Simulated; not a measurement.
# Cs_Al in AlN (P6_3mc), charge 0

Aim: the structure, spin and electronic states of Cs_Al in AlN (P6_3mc) with charge 0. The model is a cell of 72 host atoms with 1 Al taken out and 1 Cs put in.

Calculated with an electronic-structure code; plane-wave PAW DFT, r2SCAN; relaxation and single points of a defect supercell.

### 1. Starting point

The cell holds 72 atoms: 35 Al, 36 N and 1 Cs. Its edges and angles: a = 9.320 Å, b = 9.320 Å, c = 9.956 Å, α = 90.0°, β = 90.0°, γ = 120.0°. It derives from AlN (space group P6_3mc). Nearest the centre at fractional (0.444, 0.556, 0.500): Cs34 at 0.00 Å, N11 at 1.89 Å, N43 at 1.89 Å, N35 at 1.89 Å, N40 at 1.90 Å, Al9 at 3.07 Å, Al13 at 3.07 Å, Al41 at 3.07 Å.

Coordinates:

```xyz
72
Lattice="9.3196 0.0000 0.0000 -4.6598 8.0710 0.0000 0.0000 0.0000 9.9565" Properties=species:S:1:pos:R:3 pbc="T T T"
Al    1.5533    0.8968    2.4852
Al    0.0000    1.7936    4.9743
N     1.5533    0.8968    4.3848
N     0.0000    1.7936    1.8957
Al    1.5533    0.8968    7.4634
Al    0.0000    1.7936    9.9525
N     1.5533    0.8968    9.3631
N     0.0000    1.7936    6.8739
Al    0.0000    3.5871    2.4852
Al   -1.5533    4.4839    4.9743
N     0.0000    3.5871    4.3848
N    -1.5533    4.4839    1.8957
Al    0.0000    3.5871    7.4634
Al   -1.5533    4.4839    9.9525
N     0.0000    3.5871    9.3631
N    -1.5533    4.4839    6.8739
Al   -1.5533    6.2774    2.4852
Al   -3.1065    7.1742    4.9743
N    -1.5533    6.2774    4.3848
N    -3.1065    7.1742    1.8957
Al   -1.5533    6.2774    7.4634
Al   -3.1065    7.1742    9.9525
N    -1.5533    6.2774    9.3631
N    -3.1065    7.1742    6.8739
Al    4.6598    0.8968    2.4852
Al    3.1065    1.7936    4.9743
N     4.6598    0.8968    4.3848
N     3.1065    1.7936    1.8957
Al    4.6598    0.8968    7.4634
Al    3.1065    1.7936    9.9525
N     4.6598    0.8968    9.3631
N     3.1065    1.7936    6.8739
Al    3.1065    3.5871    2.4852
Cs    1.5533    4.4839    4.9743
N     3.1065    3.5871    4.3848
N     1.5533    4.4839    1.8957
Al    3.1065    3.5871    7.4634
Al    1.5533    4.4839    9.9525
N     3.1065    3.5871    9.3631
N     1.5533    4.4839    6.8739
Al    1.5533    6.2774    2.4852
Al    0.0000    7.1742    4.9743
N     1.5533    6.2774    4.3848
N     0.0000    7.1742    1.8957
Al    1.5533    6.2774    7.4634
Al    0.0000    7.1742    9.9525
N     1.5533    6.2774    9.3631
N     0.0000    7.1742    6.8739
Al    7.7663    0.8968    2.4852
Al    6.2130    1.7936    4.9743
N     7.7663    0.8968    4.3848
N     6.2130    1.7936    1.8957
Al    7.7663    0.8968    7.4634
Al    6.2130    1.7936    9.9525
N     7.7663    0.8968    9.3631
N     6.2130    1.7936    6.8739
Al    6.2130    3.5871    2.4852
Al    4.6598    4.4839    4.9743
N     6.2130    3.5871    4.3848
N     4.6598    4.4839    1.8957
Al    6.2130    3.5871    7.4634
Al    4.6598    4.4839    9.9525
N     6.2130    3.5871    9.3631
N     4.6598    4.4839    6.8739
Al    4.6598    6.2774    2.4852
Al    3.1065    7.1742    4.9743
N     4.6598    6.2774    4.3848
N     3.1065    7.1742    1.8957
Al    4.6598    6.2774    7.4634
Al    3.1065    7.1742    9.9525
N     4.6598    6.2774    9.3631
N     3.1065    7.1742    6.8739
```

Known beforehand: the electronic dielectric constant, (4.49, 4.49, 4.72), and the static one, (8.15, 8.15, 9.65), computed on the host (DFPT, PBEsol, on the r2SCAN cell), and a cell off the functional's own equilibrium shifts the ionic part.

The cell's shortest repeat is 9.3 Å.

Spin is on, and the cell's moment is fixed at 2 μB.

### 2. Relaxing the atoms, r2SCAN

Each atom starts 0.05 Å or so off its site in a random direction: a symmetric start keeps its symmetry, and would miss off-centre moves and Jahn–Teller distortions. Forces are taken at one point at (¼, ¼, ¼). The moment is locked at 2 μB to get this spin state; other moments, where tried, are runs of their own.

q0_M2.relax/input.yaml

```yaml
crystal:
  lattice:
    - [3.10652185, 3.0e-08, 0.0]
    - [-1.55326095, 2.69032682, 0.0]
    - [0.0, 0.0, 4.97823886]
  atoms:
    - { symbol: Al, position: [0.66666667, 0.33333333, 0.49920333] }
    - { symbol: Al, position: [0.33333333, 0.66666667, 0.99920333] }
    - { symbol: "N", position: [0.66666667, 0.33333333, 0.88079667] }
    - { symbol: "N", position: [0.33333333, 0.66666667, 0.38079667] }
  supercell: [3, 3, 2]
  defects: [{ substitution: { at: 33, symbol: Cs } }]
basis:
  ecutwfc: 500
  xc_grid: 2
hamiltonian:
  xc: r2scan
  pseudopotentials: { kind: paw, paw: { folder: soft_1 } }
kpoints:
  mp_grid: { grid: [1, 1, 1], shift: [0.25, 0.25, 0.25] }
magnetization:
  spin_polarized: true
  initial_magnetization: 2
  spin_locking: { lock_magnetization: hard }
scf:
  occupations: { method: fixed }
  max_iter: 80
output:
  forces: true
  charged_corrections: { epsilon: [4.49, 4.49, 4.72], static_epsilon: [8.15, 8.15, 9.65] }
relax:
  f_tol: 0.02
  max_steps: 80
  random_displacement: { amplitude: 0.05, seed: 8892 }
checkpoint:
  write: "../q0_M2.relax.run"
  compress: false
  write_wavefunctions: true
  write_every: 100000
```

Run with:

```bash
> dft run input.yaml --threads 4 --pin off --max-ram 15073MiB --backend cpu --events-out ev --progress --plain --runs-dir out
```

Numbers of over 12 decimals in the logs are rounded to 6 here.

Log:

```text
[... repeated set-up lines and file paths are left out, and long positions are rounded to six places ...]
Warning: This run holds its total moment fixed (magnetization.spin_locking.lock_magnetization: hard) and mixes its density by anderson or broyden (scf.mixing.algorithm, typed or taken by auto). [...]
Engine: dft, aarch64-unknown-linux-gnu
Pseudopotentials: kind: paw
Pseudopotential: Al, paw, valence charge 3, recommended cutoff 500 eV (meta_gga), soft_1/Al.paw
Pseudopotential: N, paw, valence charge 5, recommended cutoff 500 eV (meta_gga), soft_1/N.paw
Pseudopotential: Cs, paw, valence charge 9, recommended cutoff 500 eV (meta_gga), soft_1/Cs.paw
Functional definition: r2SCAN
  parameter k0 = 0.174
  parameter k1 = 0.065
  parameter a1 = 4.9479
  exchange = r2scan_x(k0 = k0, k1 = k1, a1 = a1)
  correlation = r2scan_c
Crystal: 72 atoms, lattice volume = 748.907 Å³
Basis set: ecut = 500 eV, 18913 PW (Γ), exchange–correlation on 144×144×150 points (8 copies of the dense FFT grid, shifted against one another)
Bands: 220, of which v1, the nominal top of the filled ones, is band 147 counted from 1 (146 counted from 0)
Symmetry: 1 space group operations
k-points: 1
Non-local potential: Al, projectors of the file, l = 0: 2, l = 1: 2, l = 2: 1
Non-local potential: N, projectors of the file, l = 0: 2, l = 1: 2, l = 2: 1
Non-local potential: Cs, projectors of the file, l = 0: 3, l = 1: 2, l = 2: 2, l = 3: 2
PAW form: soft (Blöchl's): semilocal exchange-correlation on the pseudo side does not see the compensation charge
PAW frozen core: Al, regenerated for the run's functional (the file was generated under x = pbe(κ = 0.804, μ = 0.219515), c = pbe(β = 0.066725))
PAW frozen core: N, regenerated for the run's functional (the file was generated under x = pbe(κ = 0.804, μ = 0.219515), c = pbe(β = 0.066725))
PAW frozen core: Cs, regenerated for the run's functional (the file was generated under x = pbe(κ = 0.804, μ = 0.219515), c = pbe(β = 0.066725))
PAW one-centre angular grid: Al, 302 points (default); XC on 160 Gauss nodes
PAW one-centre angular grid: N, 302 points (default); XC on 160 Gauss nodes
PAW one-centre angular grid: Cs, 302 points (default); XC on 160 Gauss nodes
Initial density: superposition of atomic densities (chi_scale 0.1, normalization cell, long waves kept (reshape's long-wave potential 0.17 eV rms))
Starting moments: Σ|m| = 2 μB on 72 of 72 sites
Initial wavefunctions: pseudopotential atomic-orbital guess
Functional: x = r2scan, c = r2scan; τ floored in thin density (d = 2e-4 eV/Å³)
SCF iter   1: F=—  HF=-38584.791631 eV  |F-HF|=—  |Δ(HF+E_count)|=         —  Δρ=6.89e-2 (↑6.89e-2 ↓6.71e-2)  dr2=1.73e2  dr2_τ=5.03e0  dr2_m=4.40e-1  M=2.000 μB ∫|m|=2.032 μB  β_m=1.20  ethr=3.10e-3  ⟨swp⟩=5.0  Hψ=1506  notcnv=0  defer=138
preconditioner: auto → Resta (q_TF=auto, 2.335 Å⁻¹)  ε∞=3.3  [insulator: Δε(μ)=0.119 eV  Ē_g=15.133 eV  n_scr=156 (ndim 8)  ℏωp=23.2 eV  f_vac=0.000  ε∞_Penn≈3.3]
spin=Collinear: Resta preconditioning applied to the charge; magnetization (m = ρ↑ − ρ↓) channel mixes plain (no charge-response kernel on spin).
SCF iter   2: F=—  HF=-38551.026110 eV  |F-HF|=—  |Δ(HF+E_count)|=    3.38e1  Δρ=3.52e-2 (↑3.52e-2 ↓3.52e-2)  dr2=4.89e1  dr2_τ=3.72e-1  dr2_m=9.98e-3  M=2.000 μB ∫|m|=2.154 μB  β_m=1.20  ethr=3.10e-3  ⟨swp⟩=3.0  Hψ=761  notcnv=0  defer=142  κ⁻¹=1.0e0(r=1)
SCF iter   3: F=—  HF=-38545.561410 eV  |F-HF|=—  |Δ(HF+E_count)|=    5.46e0  Δρ=1.75e-2 (↑1.75e-2 ↓1.74e-2)  dr2=5.88e0  dr2_τ=6.08e-2  dr2_m=5.58e-3  M=2.000 μB ∫|m|=2.179 μB  β_m=1.20  ethr=3.10e-3  ⟨swp⟩=3.0  Hψ=768  notcnv=0  defer=140  κ⁻¹=6.7e-2(r=2)
SCF iter   4: F=—  HF=-38546.147654 eV  |F-HF|=—  |Δ(HF+E_count)|=   5.86e-1  Δρ=1.17e-2 (↑1.17e-2 ↓1.17e-2)  dr2=2.12e0  dr2_τ=3.01e-2  dr2_m=1.23e-3  M=2.000 μB ∫|m|=2.167 μB  β_m=1.20  ethr=2.00e-3  ⟨swp⟩=2.0  Hψ=463  notcnv=0  defer=140  κ⁻¹=6.2e-3(r=3)
SCF iter   5: F=—  HF=-38546.305437 eV  |F-HF|=—  |Δ(HF+E_count)|=   1.58e-1  Δρ=1.79e-3 (↑1.79e-3 ↓1.67e-3)  dr2=6.02e-2  dr2_τ=1.23e-3  dr2_m=3.43e-3  M=2.000 μB ∫|m|=2.141 μB  β_m=1.20  ethr=7.21e-4  ⟨swp⟩=3.0  Hψ=461  notcnv=0  defer=142  κ⁻¹=3.5e-4(r=4)
SCF iter   6: F=—  HF=-38546.316293 eV  |F-HF|=—  |Δ(HF+E_count)|=   1.09e-2  Δρ=9.35e-4 (↑9.35e-4 ↓8.97e-4)  dr2=1.74e-2  dr2_τ=2.54e-4  dr2_m=2.05e-4  M=2.000 μB ∫|m|=2.149 μB  β_m=1.20  ethr=2.05e-5  ⟨swp⟩=2.0  Hψ=754  notcnv=0  defer=142  κ⁻¹=2.2e-4(r=5)
SCF iter   7: F=—  HF=-38546.318248 eV  |F-HF|=—  |Δ(HF+E_count)|=   1.95e-3  Δρ=4.95e-4 (↑4.60e-4 ↓4.95e-4)  dr2=3.64e-3  dr2_τ=6.52e-5  dr2_m=5.55e-5  M=2.000 μB ∫|m|=2.152 μB  β_m=1.20  ethr=5.94e-6  ⟨swp⟩=2.5  Hψ=605  notcnv=0  defer=142  κ⁻¹=2.2e-5(r=6)
SCF iter   8: F=—  HF=-38546.318452 eV  |F-HF|=—  |Δ(HF+E_count)|=   2.04e-4  Δρ=2.33e-4 (↑2.33e-4 ↓2.31e-4)  dr2=9.66e-4  dr2_τ=1.53e-5  dr2_m=9.59e-6  M=2.000 μB ∫|m|=2.150 μB  β_m=1.20  ethr=1.24e-6  ⟨swp⟩=2.0  Hψ=604  notcnv=0  defer=142  κ⁻¹=5.4e-6(r=7)
SCF iter   9: F=—  HF=-38546.318674 eV  |F-HF|=—  |Δ(HF+E_count)|=   2.22e-4  Δρ=9.02e-5 (↑8.64e-5 ↓9.02e-5)  dr2=1.92e-4  dr2_τ=1.90e-6  dr2_m=1.24e-6  M=2.000 μB ∫|m|=2.149 μB  β_m=1.20  ethr=3.29e-7  ⟨swp⟩=2.0  Hψ=600  notcnv=0  defer=142  κ⁻¹=9.7e-7(r=8)
SCF iter  10: F=—  HF=-38546.318705 eV  |F-HF|=—  |Δ(HF+E_count)|=   3.10e-5  Δρ=3.49e-5 (↑3.34e-5 ↓3.49e-5)  dr2=2.14e-5  dr2_τ=4.55e-7  dr2_m=2.21e-6  M=2.000 μB ∫|m|=2.149 μB  β_m=1.20  ethr=6.53e-8  ⟨swp⟩=2.0  Hψ=600  notcnv=0  defer=142  κ⁻¹=6.5e-7(r=8)
SCF iter  11: F=—  HF=-38546.318712 eV  |F-HF|=—  |Δ(HF+E_count)|=   6.89e-6  Δρ=4.16e-5 (↑1.90e-5 ↓4.16e-5)  dr2=1.83e-5  dr2_τ=2.95e-7  dr2_m=2.41e-6  M=2.000 μB ∫|m|=2.149 μB  β_m=1.20  ethr=3.40e-9  ⟨swp⟩=4.0  Hψ=1042  notcnv=0  κ⁻¹=2.1e-6(r=8)
SCF iter  12: F=—  HF=-38546.318714 eV  |F-HF|=—  |Δ(HF+E_count)|=   2.53e-6  Δρ=4.11e-5 (↑1.66e-5 ↓4.11e-5)  dr2=1.90e-5  dr2_τ=2.26e-7  dr2_m=1.90e-6  M=2.000 μB ∫|m|=2.149 μB  β_m=1.20  ethr=6.21e-9  ⟨swp⟩=2.0  Hψ=600  notcnv=0  defer=142  κ⁻¹=1.4e-7(r=8)
SCF iter  13: F=—  HF=-38546.318715 eV  |F-HF|=—  |Δ(HF+E_count)|=   8.12e-7  Δρ=2.86e-5 (↑1.51e-5 ↓2.86e-5)  dr2=1.14e-5  dr2_τ=1.16e-7  dr2_m=6.57e-7  M=2.000 μB ∫|m|=2.149 μB  β_m=1.20  ethr=6.21e-9  ⟨swp⟩=2.5  Hψ=601  notcnv=0  defer=142  κ⁻¹=7.0e-6(r=8)
SCF iter  14: F=—  HF=-38546.318713 eV  |F-HF|=—  |Δ(HF+E_count)|=   1.71e-6  Δρ=1.14e-5 (↑8.39e-6 ↓1.14e-5)  dr2=1.50e-6  dr2_τ=3.27e-8  dr2_m=2.22e-7  M=2.000 μB ∫|m|=2.149 μB  β_m=1.20  ethr=3.40e-9  ⟨swp⟩=4.5  Hψ=1258  notcnv=0  κ⁻¹=1.1e-5(r=8)
[...]
SCF iter   3: F=—  HF=-38559.649631 eV  |F-HF|=—  |Δ(HF+E_count)|=   2.42e-4  Δρ=2.44e-4 (↑1.97e-4 ↓2.44e-4)  dr2=1.56e-3  dr2_τ=5.36e-6  dr2_m=1.29e-5  M=2.000 μB ∫|m|=2.227 μB  β_m=1.20  ethr=1.01e-6  ⟨swp⟩=2.0  Hψ=534  notcnv=0  defer=132  κ⁻¹=1.2e-1(r=2)
SCF iter   4: F=—  HF=-38559.649535 eV  |F-HF|=—  |Δ(HF+E_count)|=   9.65e-5  Δρ=2.37e-4 (↑1.07e-4 ↓2.37e-4)  dr2=7.11e-4  dr2_τ=1.64e-5  dr2_m=9.57e-5  M=2.000 μB ∫|m|=2.227 μB  β_m=1.20  ethr=5.30e-7  ⟨swp⟩=2.0  Hψ=604  notcnv=0  defer=132  κ⁻¹=1.5e-2(r=3)
SCF iter   5: F=—  HF=-38559.649580 eV  |F-HF|=—  |Δ(HF+E_count)|=   4.49e-5  Δρ=1.18e-4 (↑8.14e-5 ↓1.18e-4)  dr2=2.77e-4  dr2_τ=2.75e-6  dr2_m=1.30e-5  M=2.000 μB ∫|m|=2.227 μB  β_m=1.20  ethr=2.42e-7  ⟨swp⟩=2.0  Hψ=564  notcnv=0  defer=132  κ⁻¹=5.8e-3(r=4)
SCF iter   6: F=—  HF=-38559.649561 eV  |F-HF|=—  |Δ(HF+E_count)|=   1.82e-5  Δρ=3.05e-5 (↑2.62e-5 ↓3.05e-5)  dr2=1.64e-5  dr2_τ=2.45e-7  dr2_m=1.07e-6  M=2.000 μB ∫|m|=2.227 μB  β_m=1.20  ethr=9.42e-8  ⟨swp⟩=2.0  Hψ=602  notcnv=0  defer=132  κ⁻¹=9.3e-4(r=5)
SCF iter   7: F=—  HF=-38559.649040 eV  |F-HF|=—  |Δ(HF+E_count)|=   5.21e-4  Δρ=1.64e-5 (↑1.64e-5 ↓1.54e-5)  dr2=4.41e-6  dr2_τ=5.27e-8  dr2_m=5.96e-8  M=2.000 μB ∫|m|=2.227 μB  β_m=1.20  ethr=5.58e-9  ⟨swp⟩=2.0  Hψ=567  notcnv=0  defer=132  κ⁻¹=4.8e-4(r=6)
SCF iter   8: F=—  HF=-38559.649042 eV  |F-HF|=—  |Δ(HF+E_count)|=   1.28e-6  Δρ=7.27e-6 (↑6.94e-6 ↓7.27e-6)  dr2=8.39e-7  dr2_τ=1.05e-8  dr2_m=1.33e-8  M=2.000 μB ∫|m|=2.227 μB  β_m=1.20  ethr=1.50e-9  ⟨swp⟩=2.0  Hψ=602  notcnv=0  defer=132  κ⁻¹=6.0e-5(r=7)
SCF iter   9: F=—  HF=-38559.649042 eV  |F-HF|=—  |Δ(HF+E_count)|=   3.68e-7  Δρ=2.40e-6 (↑2.40e-6 ↓2.32e-6)  dr2=8.50e-8  dr2_τ=2.30e-9  dr2_m=3.72e-9  M=2.000 μB ∫|m|=2.227 μB  β_m=1.20  ethr=3.40e-11  ⟨swp⟩=2.0  Hψ=1344  notcnv=0  κ⁻¹=2.1e-5(r=8)
SCF iter  10: F=—  HF=-38559.649042 eV  |F-HF|=—  |Δ(HF+E_count)|=   7.68e-8  Δρ=1.81e-6 (↑1.28e-6 ↓1.81e-6)  dr2=4.62e-8  dr2_τ=7.47e-10  dr2_m=2.71e-9  M=2.000 μB ∫|m|=2.227 μB  β_m=1.20  ethr=2.89e-11  ⟨swp⟩=3.0  Hψ=1036  notcnv=0  κ⁻¹=3.3e-6(r=8)
SCF iter  11: F=-38559.649042 eV  HF=-38559.649042 eV  |F-HF|=1.72e-9  |Δ(HF+E_count)|=   1.51e-8  Δρ=9.49e-7 (↑7.29e-7 ↓9.49e-7)  dr2=1.35e-8  dr2_τ=2.41e-10  dr2_m=8.57e-10  M=2.000 μB ∫|m|=2.227 μB  ethr=1.57e-11  ⟨swp⟩=3.0  Hψ=1001  notcnv=0
SCF 12 converged in 11 iterations: F = -38559.649042 eV  dr2 = 1.35e-8
relax step  12: F+E_penalty+E_count = -38559.64904203 eV  Δ(F+E_penalty+E_count) = -2.832e-4 eV  max|allowed force component| = 1.318e-2 eV/Å  Δτ_max = 0.0070 Å  (11 SCF iters, accepted)
NSCF: frozen V_eff on 1 k-points
the band table was solved once a step of the walk had ended and its energy, with any forces and stress, was formed, with the checks that follow a solve (2360 applications of the Hamiltonian). They found nothing against the state; [...]
iter 1 solved again at ethr=4.63e-12 eV; its pass at ethr=3.10e-3 eV (dr2=1.36e-8 eV) is discarded
SCF iter   1: F=—  HF=-38559.649042 eV  |F-HF|=—  |Δ(HF+E_count)|=         —  Δρ=9.49e-7 (↑7.29e-7 ↓9.49e-7)  dr2=1.35e-8  dr2_τ=2.40e-10  dr2_m=8.57e-10  M=2.000 μB ∫|m|=2.227 μB  β_m=1.20  ethr=4.63e-12  ⟨swp⟩=1.0  Hψ=1220  notcnv=0
SCF iter   2: F=-38559.649042 eV  HF=-38559.649042 eV  |F-HF|=7.71e-10  |Δ(HF+E_count)|=   3.17e-9  Δρ=7.02e-7 (↑5.60e-7 ↓7.02e-7)  dr2=9.95e-9  dr2_τ=7.41e-11  dr2_m=1.80e-10  M=2.000 μB ∫|m|=2.227 μB  ethr=4.58e-12  ⟨swp⟩=2.5  Hψ=744  notcnv=0
SCF 13 converged in 2 iterations: F = -38559.649042 eV  dr2 = 9.95e-9
NSCF: frozen V_eff on 1 k-points
the band table was solved once a step of the walk had ended and its energy, with any forces and stress, was formed, with the checks that follow a solve (1585 applications of the Hamiltonian). They found nothing against the state; [...]
SCF converged after 2 iterations
Stability not checked: this state was not tested for a lower state beside it, because the mixer in use, unlike msr1, does not test its closes by its own steps (another_mixer; see scf.mixing.algorithm and scf.lower_state_search)
Magnetization: 2.0000 μB (148.0000 up, 146.0000 down)
Absolute magnetization: 2.2278 μB (∫|ρ↑−ρ↓|, with the PAW one-centre terms)
Spin contamination: 0.0137 ħ² per cell (⟨S²⟩ above its minimum at these occupations)
Per-site moments (μB) at R_I (Å): [(4.739785959710489e-5, 0.769821), (-0.0013171, 0.759285), (0.00253983, 0.776293), [... 69 left out ...]
Free energy (F): -38559.649042 eV
Harris-Foulkes:  -38559.649042 eV  (|F-HF|=7.71e-10)
Internal energy: -38559.649042 eV  (E = F + TS)
E sigma→0 (E₀):  -38559.649042 eV
Fermi energy:    8.378353 (↑ 8.112965, ↓ 8.378353) eV
--- Per-component energies (eV) ---
  E_band       = 478.534996
  E_kinetic    = 5830.851383
  E_local      = -7585.707735  (includes V_loc(G=0)·N_el)
  E_nonlocal   = 1591.664012
  E_hartree    = 2838.338401
  E_xc         = -3610.038274
  E_vxc        = -4376.162449  (∫ρ·V_xc dr)
  E_paw        = -26393.981978  (= ΣΔE_a)
  E_vpaw       = -890.703578  (= ΣTr[D̂ρ^β])
  E_aug_tail   = 0.000329  (compensation charges beyond the density's cutoff)
  E_vtau       = 231.916348  (kinetic-family band-sum trace: ∫τ·v_τ [+ j·A + Jᵃ·Aᵃ] dr)
  E_ewald      = -11227.656943
  E_core_change = -3.118236  (= ΣΔE_core)
  E_smearing   = -0.000000  (= −TS)
  E_closure    = 0.000000  (closes the sum)
  Σ components = -38559.649042   (vs F -38559.649042, Δ=0.00e0)
--- Forces (eV/Å), atoms counted from 1 ---
  atom   1  Al     0.00113933     0.00083391     0.00154500
  atom   2  Al    -0.00077659    -0.00965228     0.00089120
  [... 6 atoms left out ...]
  atom   9  Al     0.00559904     0.00253306    -0.00974662
  [... 1 atom left out ...]
  atom  11  N      0.00128281     0.00628826     0.00457937
  [... 1 atom left out ...]
  atom  13  Al    -0.00164909    -0.00255541    -0.00083219
  [... 20 atoms left out ...]
  atom  34  Cs    -0.00435152    -0.00921888     0.00639425
  atom  35  N      0.00177782     0.00328365    -0.00156842
  [... 1 atom left out ...]
  atom  37  Al     0.00021280    -0.00051252    -0.00139575
  [... 2 atoms left out ...]
  atom  40  N      0.00269317    -0.00192678    -0.00767626
  atom  41  Al     0.00206379     0.00519001     0.01321688
  [... 1 atom left out ...]
  atom  43  N     -0.00250117     0.00549518    -0.00410592
  [... 1 atom left out ...]
  atom  45  Al     0.00047390     0.00291825    -0.00479110
  [... 27 atoms left out ...]
  max |Σ_I F_I| component: 5.86e-3 eV/Å
--- Band table (eV) ---
  k-point 0 ↑: bands = ["-13.3369", "-8.5501", "-8.3362", "-8.1805", [... 212 left out ...] "18.3322", "18.3971", "18.5516", "18.6509"]
  k-point 0 ↓: bands = ["-13.1266", "-8.4805", "-8.2177", "-8.1449", [... 212 left out ...] "18.3631", "18.4224", "18.5860", "18.7227"]
--- Relaxed structure (12 steps of the walk, 10 accepted, 0 SCFs on fresh bases) ---
  F+E_penalty+E_count = -38559.64904203 eV   max|allowed force component| = 1.318e-2 eV/Å
  atoms:
    - { symbol: Al, position: [0.222535, 0.110823, 0.248358] }
    - { symbol: Al, position: [0.105142, 0.216311, 0.499264] }
    [... 6 atoms left out ...]
    - { symbol: Al, position: [0.218133, 0.442818, 0.231826] }
    [... 1 atom left out ...]
    - { symbol: N, position: [0.169333, 0.418922, 0.416928] }
    [... 1 atom left out ...]
    - { symbol: Al, position: [0.216141, 0.441714, 0.766662] }
    [... 20 atoms left out ...]
    - { symbol: Cs, position: [0.442531, 0.541666, 0.516032] }
    - { symbol: N, position: [0.585351, 0.416054, 0.416080] }
    [... 1 atom left out ...]
    - { symbol: Al, position: [0.559997, 0.441542, 0.767388] }
    [... 2 atoms left out ...]
    - { symbol: N, position: [0.445471, 0.556109, 0.768676] }
    - { symbol: Al, position: [0.558521, 0.783331, 0.237567] }
    [... 1 atom left out ...]
    - { symbol: N, position: [0.578383, 0.824296, 0.419385] }
    [... 1 atom left out ...]
    - { symbol: Al, position: [0.559696, 0.785242, 0.765294] }
    [... 27 atoms left out ...]
```

It took 6.8 min on 4 threads of Arm Neoverse V1, shared host; peak memory 2.7 GiB.

The steps of the relaxation:

```tsv
step	energy less that of the first step (eV)	largest force component (eV/Å)
1	0.0000	12.5244
2	-7.8787	6.0043
3	-11.7009	2.4127
4	-12.9216	1.0102
5	-13.1305	0.7703
6	-13.2737	0.4997
7	-13.0770	1.0876
8	-13.3251	0.1888
9	-13.3293	0.0723
10	-13.3300	0.0206
11	-13.3287	0.0682
12	-13.3303	0.0132
```

Relaxation steps 7, 11 were tried and not accepted.

The atoms that moved most (Å, from the sites as typed, ahead of the random displacement, the mean shift of all atoms taken out):

```tsv
atom	dx	dy	dz	length
N40	0.001	0.004	0.782	0.782
N35	0.404	-0.230	-0.239	0.523
N11	-0.380	-0.207	-0.231	0.490
N43	-0.010	0.375	-0.206	0.428
Cs34	0.041	-0.113	0.167	0.206
Al33	0.036	-0.017	-0.193	0.197
Al38	-0.003	0.011	-0.192	0.193
Al37	0.049	-0.024	0.180	0.188
```

The largest force component ends at 0.0132 eV/Å, within the tolerance of 0.02 eV/Å. The energy fell by 13.33 eV, counted from the randomly displaced start.

Neighbours of Cs34 at the end:

```tsv
atom	distance (Å)
N35	2.385
N11	2.419
N43	2.476
N40	2.518
Al37	3.058
Al26	3.065
Al2	3.094
Al13	3.095
Al58	3.142
```

(Continued in part 2 of 2.)

[Logs are printed without paths, hosts, clocks, repeated set-up lines and the standing remarks that a program may print on its own settings, such as how far it seeks lower states.]

[Hosts, paths, dates, database ids (printed as entryN), source tags and the programs' standing remarks are cut or masked in the printed files.]

[A defect's name tells the site on which it was built; relaxed atoms can leave that site.]

[For some hosts the program warned that the k-mesh of the response run may be too coarse for force constants and the static dielectric constant; such warnings are not shown here.]
